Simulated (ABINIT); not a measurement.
# A GW chain in ABINIT: AlAs (F-43m), part 2 of 3

Aim: the G0W0 gap of AlAs (F-43m) on PBE, step by step.

ABINIT 10.8.3; PBE and many-body steps on it, plane waves. Known limits of the many-body steps: not at the basis limit; exchange with frozen shells missing; no spin-orbit coupling; coarse k mesh.

So far. Step 2 (Ground state): The gap is indirect, with the least direct gap 0.61 eV higher.

**3. Bands along the symmetry lines**

Level of this step: DFT, PBE, plane waves, norm-conserving pseudopotentials (ABINIT).

The cheap functional maps the bands first; the places of the edges decide which points the dearer methods must see.

File run.abi:

```
acell 3*1.0 Angstrom
rprim 
  0.000000000000 2.830400000000 2.830400000000
  2.830400000000 0.000000000000 2.830400000000
  2.830400000000 2.830400000000 -0.000000000000
ntypat 2
znucl 13 33
natom 2
typat 1 2
xred 
  0.000000000000 0.000000000000 0.000000000000
  0.250000000000 0.250000000000 0.250000000000
pp_dirpath "pseudos"
pseudos "Al.upf, As.upf"
ecut 38
iscf -2
irdden 1
kptopt 0
nkpt 50
kpt 
  0.00000000 0.00000000 0.00000000
  -0.06250000 -0.06250000 0.00000000
  -0.12500000 -0.12500000 0.00000000
  -0.18750000 -0.18750000 0.00000000
  -0.25000000 -0.25000000 0.00000000
  -0.31250000 -0.31250000 0.00000000
  -0.37500000 -0.37500000 0.00000000
  -0.43750000 -0.43750000 0.00000000
  -0.50000000 -0.50000000 0.00000000
  -0.48437500 -0.48437500 0.03125000
  -0.46875000 -0.46875000 0.06250000
  -0.45312500 -0.45312500 0.09375000
  -0.43750000 -0.43750000 0.12500000
  -0.42187500 -0.42187500 0.15625000
  -0.40625000 -0.40625000 0.18750000
  -0.39062500 -0.39062500 0.21875000
  -0.37500000 -0.37500000 0.25000000
  -0.37500000 0.00000000 0.37500000
  -0.32812500 0.00000000 0.32812500
  -0.28125000 0.00000000 0.28125000
  -0.23437500 0.00000000 0.23437500
  -0.18750000 0.00000000 0.18750000
  -0.14062500 0.00000000 0.14062500
  -0.09375000 0.00000000 0.09375000
  -0.04687500 0.00000000 0.04687500
  0.00000000 0.00000000 0.00000000
  0.00000000 0.00000000 0.06250000
  0.00000000 0.00000000 0.12500000
  0.00000000 0.00000000 0.18750000
  0.00000000 0.00000000 0.25000000
  0.00000000 0.00000000 0.31250000
  0.00000000 0.00000000 0.37500000
  0.00000000 0.00000000 0.43750000
  -0.00000000 -0.00000000 0.50000000
  -0.06250000 -0.03125000 0.46875000
  -0.12500000 -0.06250000 0.43750000
  -0.18750000 -0.09375000 0.40625000
  -0.25000000 -0.12500000 0.37500000
  -0.31250000 -0.15625000 0.34375000
  -0.37500000 -0.18750000 0.31250000
  -0.43750000 -0.21875000 0.28125000
  -0.50000000 -0.25000000 0.25000000
  -0.50000000 -0.28125000 0.21875000
  -0.50000000 -0.31250000 0.18750000
  -0.50000000 -0.34375000 0.15625000
  -0.50000000 -0.37500000 0.12500000
  -0.50000000 -0.40625000 0.09375000
  -0.50000000 -0.43750000 0.06250000
  -0.50000000 -0.46875000 0.03125000
  -0.50000000 -0.50000000 0.00000000
istwfk *1
nband 16
nbdbuf 2
tolwfr 1e-08
nstep 40
prtwf 0
prtvol 0
indata_prefix "in"
outdata_prefix "out"
tmpdata_prefix "tmp"
```

Run with:

```console
> OMP_NUM_THREADS=1 mpirun -n 4 abinit run.abi > log
```

Numbers of over 12 decimals in the logs are rounded to 6 here.

Log:

```text
.Version 10.8.3 of ABINIT. v10.8.2 released Aug 2026.

 Symmetries : space group F-4 3 m (#216); Bravais cF (face-center cubic)
[... echo of the input left out ...]
== DATASET  1 ==================================================================
-   mpi_nproc: 4, omp_nthreads: 1 (-1 if OMP is not activated)

--- !DatasetInfo
iteration_state: {dtset: 1, }
dimensions: {natom: 2, nkpt: 50, mband: 16, nsppol: 1, nspinor: 1, nspden: 1, mpw: 3479, }
cutoff_energies: {ecut:  38.0, pawecutdg:  -1.0, }
electrons: {nelect:   1.80000000E+01, charge:   0.00000000E+00, occopt:   1.00000000E+00, tsmear:   1.00000000E-02, }

 Real(R)+Recip(G) space primitive vectors, cartesian coordinates (Bohr,Bohr^-1):
 R(1)=  0.0000000  5.3486808  5.3486808  G(1)= -0.0934810  0.0934810  0.0934810
 R(2)=  5.3486808  0.0000000  5.3486808  G(2)=  0.0934810 -0.0934810  0.0934810
 R(3)=  5.3486808  5.3486808  0.0000000  G(3)=  0.0934810  0.0934810 -0.0934810
 Unit cell volume ucvol=  3.0603426E+02 bohr^3
 Angles (23,13,12)=  6.00000000E+01  6.00000000E+01  6.00000000E+01 degrees

 getcut: wavevector=  0.0000  0.0000  0.0000  ngfft=  45  45  45
         ecut(hartree)=     38.000   => boxcut(ratio)=   2.09621

--- Pseudopotential description ------------------------------------------------
- Al Generated using ONCVPSP code by D. R. Hamann
- 13.00000   3.00000  171031                  znucl, zion, pspdat
12 -101130 2 -1 1876                          pspcod,pspxc,lmax,lloc,mmax
     nproj     2     2     2
  pspatm : epsatm=    4.08140545
         --- l  ekb(1:nproj) -->
             0    5.126667    0.728291
             1    7.287548    0.832437
             2   -2.770497   -0.637722
 pspatm: atomic psp has been read  and splines computed

- As Generated using ONCVPSP code by D. R. Hamann
- 33.00000  15.00000  171031                  znucl, zion, pspdat
12 -101130 2 -1 1358                          pspcod,pspxc,lmax,lloc,mmax
     nproj     2     2     2
  pspatm : epsatm=   28.90894544
         --- l  ekb(1:nproj) -->
[...]
pspatm: atomic psp has been read  and splines computed

--------------------------------------------------------------------------------

================================================================================
 prteigrs : about to open file out_EIG
 Non-SCF case, kpt    1 (  0.00000  0.00000  0.00000), residuals and eigenvalues=
  1.55E-09  1.87E-09  7.87E-09  3.73E-09  6.09E-09  5.20E-09  2.74E-09  5.80E-09
  7.60E-09  7.84E-09  2.91E-09  4.41E-09  9.64E-09  3.43E-09  5.96E-09  4.58E-09
 -1.1350E+00 -1.1350E+00 -1.1350E+00 -1.1346E+00 -1.1346E+00 -3.0493E-01
  1.3128E-01  1.3128E-01  1.3128E-01  2.0643E-01  2.8906E-01  2.8906E-01
  2.8906E-01  4.5805E-01  4.6366E-01  4.6366E-01
 Non-SCF case, kpt    2 ( -0.06250 -0.06250  0.00000), residuals and eigenvalues=
  5.82E-09  1.07E-09  2.88E-09  3.11E-09  5.30E-09  7.33E-09  5.41E-09  2.36E-09
[...]
-1.1350E+00 -1.1350E+00 -1.1350E+00 -1.1346E+00 -1.1346E+00 -3.0304E-01
[...]
2.9726E-01  4.4072E-01  4.6621E-01  4.6930E-01
 Non-SCF case, kpt    3 ( -0.12500 -0.12500  0.00000), residuals and eigenvalues=
[...]
3.1882E-01  4.0317E-01  4.7383E-01  4.9834E-01
[...]
Non-SCF case, kpt   49 ( -0.50000 -0.46875  0.03125), residuals and eigenvalues=
[...]
Non-SCF case, kpt   50 ( -0.50000 -0.50000  0.00000), residuals and eigenvalues=
[...]
-1.1350E+00 -1.1349E+00 -1.1349E+00 -1.1346E+00 -1.1345E+00 -2.3272E-01
 -6.8119E-02  5.1431E-02  5.1431E-02  1.8406E-01  2.1584E-01  5.1072E-01
[...]
--- !ResultsGS
iteration_state: {dtset: 1, }
comment   : Summary of ground state results
lattice_vectors:
- [  0.0000000,   5.3486808,   5.3486808, ]
- [  5.3486808,   0.0000000,   5.3486808, ]
- [  5.3486808,   5.3486808,  -0.0000000, ]
lattice_lengths: [   7.56418,    7.56418,    7.56418, ]
lattice_angles: [ 60.000,  60.000,  60.000, ] # degrees, (23, 13, 12)
lattice_volume:   3.0603426E+02
convergence: {deltae:  0.000E+00, res2:  0.000E+00, residm:  9.979E-09, diffor:  0.000E+00, }
etotal    :  -1.08419062E+02
entropy   :   0.00000000E+00
fermie    :   1.31275568E-01
cartesian_stress_tensor: null
pressure_GPa: null
xred      :
- [  0.0000E+00,   0.0000E+00,   0.0000E+00, Al]
- [  2.5000E-01,   2.5000E-01,   2.5000E-01, As]
cartesian_forces: null
force_length_stats: {min: null, max: null, mean: null, }

 Integrated electronic density in atomic spheres:
 ------------------------------------------------
 Atom  Sphere_radius  Integrated_density
[...]
================================================================================

 ----iterations are completed or convergence reached----

 Mean square residual over all n,k,spin=   50.981E-10; max=  99.785E-10
 reduced coordinates (array xred) for    2 atoms
       0.000000000000      0.000000000000      0.000000000000
       0.250000000000      0.250000000000      0.250000000000

 cartesian coordinates (angstrom) at end:
    1      0.000000     0.000000     0.000000
    2      1.415200     1.415200     1.415200
 length scales=  1.889726125908  1.889726125908  1.889726125908 bohr
              =  1.000000000000  1.000000000000  1.000000000000 angstroms
 prteigrs : about to open file out_EIG
 Eigenvalues (hartree) for nkpt=  50  k points:
 kpt#   1, nband= 16, wtk=  1.00000, kpt=  0.0000  0.0000  0.0000 (reduced coord)
[...]
kpt#   2, nband= 16, wtk=  1.00000, kpt= -0.0625 -0.0625  0.0000 (reduced coord)
[...]
kpt#   3, nband= 16, wtk=  1.00000, kpt= -0.1250 -0.1250  0.0000 (reduced coord)
[...]
kpt#  49, nband= 16, wtk=  1.00000, kpt= -0.5000 -0.4687  0.0313 (reduced coord)
[...]
kpt#  50, nband= 16, wtk=  1.00000, kpt= -0.5000 -0.5000  0.0000 (reduced coord)
  -1.13502   -1.13490   -1.13490   -1.13458   -1.13453   -0.23272   -0.06812    0.05143
   0.05143    0.18406    0.21584    0.51072    0.51072    0.56330    0.59668    0.59803

== END DATASET(S) ==============================================================
================================================================================

 -outvars: echo values of variables after computation  --------
            nband          16
             nkpt          50
          spgroup         216
 [... the other variables as echoed above ...]

 Calculation completed.
```

The job ended after 18 s (4 MPI ranks of Arm Neoverse V1, shared host; peak memory 0.29 GiB).

This step gave:

* gap: 1.436 eV
* k of the valence top: 0, 0, 0
* k of the conduction bottom: -0.5, -0.5, 0
* least direct gap: 2.045 eV

The gap is 1.436 eV, as in the run before at this level.

Electronic bands along the path, in eV, zero at the top of the highest filled band:

| point | band 6 | band 7 | band 8 | band 9 | band 10 | band 11 | band 12 | band 13 |
| --- | --- | --- | --- | --- | --- | --- | --- | --- |
| Γ | -11.87 | 0.00 | 0.00 | 0.00 | 2.04 | 4.29 | 4.29 | 4.29 |
| halfway | -11.09 | -3.21 | -1.34 | -1.34 | 2.59 | 3.78 | 6.84 | 6.84 |
| X | -9.90 | -5.43 | -2.17 | -2.17 | 1.44 | 2.30 | 10.33 | 10.33 |
| halfway | -9.90 | -5.35 | -2.71 | -2.08 | 1.80 | 3.03 | 9.53 | 9.58 |
| U | -9.94 | -5.17 | -3.41 | -1.80 | 2.24 | 4.98 | 8.18 | 8.33 |
| jump to K | -9.94 | -5.17 | -3.41 | -1.80 | 2.24 | 4.98 | 8.18 | 8.33 |
| halfway | -11.03 | -3.68 | -2.00 | -0.46 | 3.71 | 4.97 | 5.18 | 5.93 |
| Γ | -11.87 | 0.00 | 0.00 | 0.00 | 2.04 | 4.29 | 4.29 | 4.29 |
| halfway | -11.29 | -3.39 | -0.48 | -0.48 | 2.62 | 4.92 | 4.92 | 6.45 |
| L | -10.45 | -5.57 | -0.82 | -0.82 | 2.14 | 4.69 | 4.69 | 7.76 |
| halfway | -10.19 | -5.26 | -2.69 | -1.54 | 3.67 | 4.25 | 6.69 | 7.66 |
| W | -9.87 | -5.08 | -3.18 | -2.82 | 4.33 | 5.65 | 5.71 | 6.07 |
| halfway | -9.89 | -5.28 | -2.69 | -2.54 | 2.50 | 3.41 | 8.13 | 8.86 |
| X | -9.90 | -5.43 | -2.17 | -2.17 | 1.44 | 2.30 | 10.33 | 10.33 |

The electronic bands as a text plot (rows in eV, shown from -8.0 to 6.9 only):

```
    6.6 |    +++           +++              +         ++++ ++
    6.0 |    +              +++++++                  +   +++
    5.3 |  ++                 +++  ++      +        +    + +
    4.7 | +              ++     ++++++   +++++++++++   ++   +
    4.1 |++  +                     ++++++           ++++++++
    3.5 |  ++ ++++      +     +++++++                ++     ++
    2.9 | +  +++  +    +   +++       +   ++++       +         ++
    2.2 |+      ++ ++++  ++           +++    +++++++         ++ +
    1.6 |         +++++++                                      ++
    1.0 |
    0.4 |
   -0.2 |****                   *************
   -0.9 |    *              ****   ***       ********
   -1.5 |  ** ****         *     ****    **         ***
   -2.1 |    *    *********     *                    * **     ***
   -2.7 |              **     ** **        *          *  ******
   -3.3 |     **         *****              *          *****
   -4.0 |       **              *            **
   -4.6 |         *         ****
   -5.2 |          *********                   **   *************
   -5.8 |                                        ***
   -6.4 |
   -7.1 |
   -7.7 |
         Γ           X  U|K            Γ         L        W     X
```

**4. Empty states on the mesh, 4×4×4 mesh, 90 bands**

The sums over transitions need many empty states on a uniform mesh; this step solves for them.

File run.abi:

```
acell 3*1.0 Angstrom
rprim 
  0.000000000000 2.830400000000 2.830400000000
  2.830400000000 0.000000000000 2.830400000000
  2.830400000000 2.830400000000 -0.000000000000
ntypat 2
znucl 13 33
natom 2
typat 1 2
xred 
  0.000000000000 0.000000000000 0.000000000000
  0.250000000000 0.250000000000 0.250000000000
pp_dirpath "pseudos"
pseudos "Al.upf, As.upf"
ecut 38
ngkpt 4 4 4
nshiftk 1
shiftk 0 0 0
kptopt 1
chksymbreak 0
iscf -2
irdden 1
istwfk *1
nband 90
nbdbuf 8
tolwfr 1e-09
nstep 60
prtvol 0
indata_prefix "in"
outdata_prefix "out"
tmpdata_prefix "tmp"
```

Log:

```text
.Version 10.8.3 of ABINIT. v10.8.2 released Aug 2026.

 Symmetries : space group F-4 3 m (#216); Bravais cF (face-center cubic)
[... echo of the input left out ...]
== DATASET  1 ==================================================================
-   mpi_nproc: 4, omp_nthreads: 1 (-1 if OMP is not activated)

--- !DatasetInfo
iteration_state: {dtset: 1, }
dimensions: {natom: 2, nkpt: 8, mband: 90, nsppol: 1, nspinor: 1, nspden: 1, mpw: 3479, }
cutoff_energies: {ecut:  38.0, pawecutdg:  -1.0, }
electrons: {nelect:   1.80000000E+01, charge:   0.00000000E+00, occopt:   1.00000000E+00, tsmear:   1.00000000E-02, }

 Real(R)+Recip(G) space primitive vectors, cartesian coordinates (Bohr,Bohr^-1):
 R(1)=  0.0000000  5.3486808  5.3486808  G(1)= -0.0934810  0.0934810  0.0934810
 R(2)=  5.3486808  0.0000000  5.3486808  G(2)=  0.0934810 -0.0934810  0.0934810
 R(3)=  5.3486808  5.3486808  0.0000000  G(3)=  0.0934810  0.0934810 -0.0934810
 Unit cell volume ucvol=  3.0603426E+02 bohr^3
 Angles (23,13,12)=  6.00000000E+01  6.00000000E+01  6.00000000E+01 degrees

 getcut: wavevector=  0.0000  0.0000  0.0000  ngfft=  45  45  45
         ecut(hartree)=     38.000   => boxcut(ratio)=   2.09621

--- Pseudopotential description ------------------------------------------------
- Al Generated using ONCVPSP code by D. R. Hamann
- 13.00000   3.00000  171031                  znucl, zion, pspdat
12 -101130 2 -1 1876                          pspcod,pspxc,lmax,lloc,mmax
     nproj     2     2     2
  pspatm : epsatm=    4.08140545
         --- l  ekb(1:nproj) -->
             0    5.126667    0.728291
             1    7.287548    0.832437
             2   -2.770497   -0.637722
 pspatm: atomic psp has been read  and splines computed

- As Generated using ONCVPSP code by D. R. Hamann
- 33.00000  15.00000  171031                  znucl, zion, pspdat
12 -101130 2 -1 1358                          pspcod,pspxc,lmax,lloc,mmax
     nproj     2     2     2
  pspatm : epsatm=   28.90894544
         --- l  ekb(1:nproj) -->
[...]
pspatm: atomic psp has been read  and splines computed

--------------------------------------------------------------------------------

================================================================================
 prteigrs : about to open file out_EIG
 Non-SCF case, kpt    1 (  0.00000  0.00000  0.00000), residuals and eigenvalues=
  1.63E-10  3.33E-10  5.36E-10  1.70E-10  1.87E-10  1.40E-10  1.20E-10  2.27E-10
  8.69E-10  1.91E-10  2.36E-10  3.00E-10  7.19E-10  1.69E-10  2.28E-10  5.80E-10
  2.47E-10  3.67E-10  7.18E-10  6.14E-10  3.23E-10  5.31E-10  8.76E-10  2.25E-10
[...]
4.43E-06  5.15E-05
 -1.1350E+00 -1.1350E+00 -1.1350E+00 -1.1346E+00 -1.1346E+00 -3.0493E-01
  1.3128E-01  1.3128E-01  1.3128E-01  2.0643E-01  2.8906E-01  2.8906E-01
  2.8906E-01  4.5805E-01  4.6366E-01  4.6366E-01  5.5245E-01  5.5245E-01
[...]
2.9078E+00  2.9078E+00  2.9078E+00  2.9840E+00  2.9840E+00  2.9846E+00
  2.9846E+00  2.9846E+00  3.0381E+00  3.0381E+00  3.0381E+00  3.0705E+00
 prteigrs : prtvol=0 or 1, do not print more k-points.

--- !ResultsGS
iteration_state: {dtset: 1, }
comment   : Summary of ground state results
lattice_vectors:
- [  0.0000000,   5.3486808,   5.3486808, ]
- [  5.3486808,   0.0000000,   5.3486808, ]
- [  5.3486808,   5.3486808,  -0.0000000, ]
lattice_lengths: [   7.56418,    7.56418,    7.56418, ]
lattice_angles: [ 60.000,  60.000,  60.000, ] # degrees, (23, 13, 12)
lattice_volume:   3.0603426E+02
convergence: {deltae:  0.000E+00, res2:  0.000E+00, residm:  9.988E-10, diffor:  0.000E+00, }
etotal    :  -1.08419062E+02
entropy   :   0.00000000E+00
fermie    :   1.31275568E-01
cartesian_stress_tensor: null
pressure_GPa: null
xred      :
- [  0.0000E+00,   0.0000E+00,   0.0000E+00, Al]
- [  2.5000E-01,   2.5000E-01,   2.5000E-01, As]
cartesian_forces: null
force_length_stats: {min: null, max: null, mean: null, }

 Integrated electronic density in atomic spheres:
 ------------------------------------------------
 Atom  Sphere_radius  Integrated_density
[...]
================================================================================

 ----iterations are completed or convergence reached----

 Mean square residual over all n,k,spin=   47.583E-11; max=  99.883E-11
 reduced coordinates (array xred) for    2 atoms
       0.000000000000      0.000000000000      0.000000000000
       0.250000000000      0.250000000000      0.250000000000

 cartesian coordinates (angstrom) at end:
    1      0.000000     0.000000     0.000000
    2      1.415200     1.415200     1.415200
 length scales=  1.889726125908  1.889726125908  1.889726125908 bohr
              =  1.000000000000  1.000000000000  1.000000000000 angstroms
 prteigrs : about to open file out_EIG
 Eigenvalues (hartree) for nkpt=   8  k points:
 kpt#   1, nband= 90, wtk=  0.01563, kpt=  0.0000  0.0000  0.0000 (reduced coord)
[...]
2.61440    2.74857    2.74857    2.75673    2.75673    2.75673    2.90778    2.90778
   2.90778    2.98399    2.98399    2.98458    2.98458    2.98458    3.03813    3.03813
   3.03814    3.07052
 prteigrs : prtvol=0 or 1, do not print more k-points.

== END DATASET(S) ==============================================================
================================================================================

 -outvars: echo values of variables after computation  --------
            nband          90
             nkpt           8
          spgroup         216
 [... the other variables as echoed above ...]

 Calculation completed.
```

Wall time 23 s (4 MPI ranks); peak memory 0.3 GiB.

This step gave:

- gap: 1.436 eV
- k of the valence top: 0, 0, 0
- k of the conduction bottom: 0.5, 0.5, 0
- least direct gap: 2.045 eV
- k points computed: 8
- lowest point of the top converged band, above the valence top: 70.1735 eV

On this mesh the gap is 1.436 eV.

**5. Screening, 4×4×4 mesh, 82 bands, screening to 136.1 eV**

The RPA dielectric matrix is built and inverted for each q.

This step: RPA screening on PBE, plane waves, norm-conserving pseudopotentials.

Edit run.abi of step 4 so:

```diff
@@ -20,10 +20,11 @@
 chksymbreak 0
-iscf -2
-irdden 1
 istwfk *1
-nband 90
-nbdbuf 8
-tolwfr 1e-09
-nstep 60
-prtvol 0
+occopt 1
+irdwfk 1
+optdriver 3
+nband 82
+ecuteps 5
+inclvkb 2
+awtr 1
+symchi 1
 indata_prefix "in"
```

Log:

```text
.Version 10.8.3 of ABINIT. v10.8.2 released Aug 2026.

 Symmetries : space group F-4 3 m (#216); Bravais cF (face-center cubic)
[... echo of the input left out ...]
== DATASET  1 ==================================================================
-   mpi_nproc: 4, omp_nthreads: 1 (-1 if OMP is not activated)

--- !DatasetInfo
iteration_state: {dtset: 1, }
dimensions: {natom: 2, nkpt: 8, mband: 82, nsppol: 1, nspinor: 1, nspden: 1, mpw: 3479, }
cutoff_energies: {ecut:  38.0, pawecutdg:  -1.0, }
electrons: {nelect:   1.80000000E+01, charge:   0.00000000E+00, occopt:   1.00000000E+00, tsmear:   1.00000000E-02, }

 SCREENING: Calculation of the susceptibility and dielectric matrices

 Based on a program developped by R.W. Godby, V. Olevano, G. Onida, and L. Reining.
 Incorporated in ABINIT by V. Olevano, G.-M. Rignanese, and M. Torrent.
.Using double precision arithmetic ; gwpc =  8

[... cell and pseudopotentials left out ...]
--------------------------------------------------------------------------------

 ==== K-mesh for the wavefunctions ====
 Number of points in the irreducible wedge :     8
[... list of points left out ...]
 Together with 24 symmetry operations and time-reversal symmetry
 yields    64 points in the full Brillouin Zone.

 ==== Q-mesh for the screening function ====
 Number of points in the irreducible wedge :     8
[... list of points left out ...]
 Together with 24 symmetry operations and time-reversal symmetry
 yields    64 points in the full Brillouin Zone.

 setmesh: FFT mesh size selected  =    30x   30x   30
          total number of points  =        27000

 vcoul_init : cutoff-mode = AUXILIARY_FUNCTION
 q-points for optical limit:   1
     1)      0.000010    0.000020    0.000030

- screening: taking advantage of time-reversal symmetry
- Maximum band index for partially occupied states nbvw = 9
- Remaining bands to be divided among processors   nbcw = 73
- Number of bands treated by each node ~18

 Number of electrons calculated from density =   18.0000; Expected =   18.0000
 average of density, n =  0.058817
 r_s =    1.5952
 omega_plasma =   23.3941 [eV]

 calculating chi0 at frequencies [eV] :
  1    0.000000E+00    0.000000E+00
  2    0.000000E+00    2.339413E+01

--------------------------------------------------------------------------------
  q-point number  1        q = ( 0.000000, 0.000000, 0.000000) [r.l.u.]
--------------------------------------------------------------------------------
[... chi0 elements left out ...]
 For q-point:  0.000010 0.000020 0.000030
  dielectric constant =  14.2543
  dielectric constant without local fields =  16.0048

  Average fulfillment of the sum rule on Im[epsilon] for q-point    1 :     56.38  [%]
[... wings left out ...]
  q-point number  2        q = ( 0.250000, 0.000000, 0.000000) [r.l.u.]
--------------------------------------------------------------------------------
[... chi0 elements left out ...]
  Average fulfillment of the sum rule on Im[epsilon] for q-point    2 :     65.80  [%]

 [... 6 further q-points ...]
```

Elapsed: 17 s, on 4 MPI ranks; peak memory 0.73 GiB; 69 s of CPU time.

Numbers from this step:

```yaml
eps_infinity_with_local_fields_on_this_mesh_along_the_program_s_q_direction: 14.25
the_same_without_local_fields: 16.00
plasma_frequency: 23.39 eV
plane_waves_in_the_screening_matrix: 169
```

Local fields lower ε∞ by 11 %. On a Γ-centred mesh this coarse the value itself is usually too large, while a short band sum pulls it down.

(Part 2 of 3 ends here.)

[Paths, hosts, dates, memory and timing lines, banners, echoed tables and standing remarks are left out of the program output.]

[Logs are printed without paths, hosts, clocks, repeated set-up lines and the standing remarks that a program may print on its own settings, such as how far it seeks lower states.]

[Runs of the session that timed out or met a known fault of the program may be left out.]

[Hosts, paths, dates, database ids (printed as entryN), source tags and the programs' standing remarks are cut or masked in the printed files.]

[G0W0 gaps are taken among the corrected bands and points alone; a level outside them can change the order at an edge.]

[Where the unnamed code stands beside ABINIT at settings called matched, ABINIT's density can come from a denser mesh and the files from another edition; pairs whose starting gaps differed by over 0.03 eV were left out, so agreement reads better than it is.]
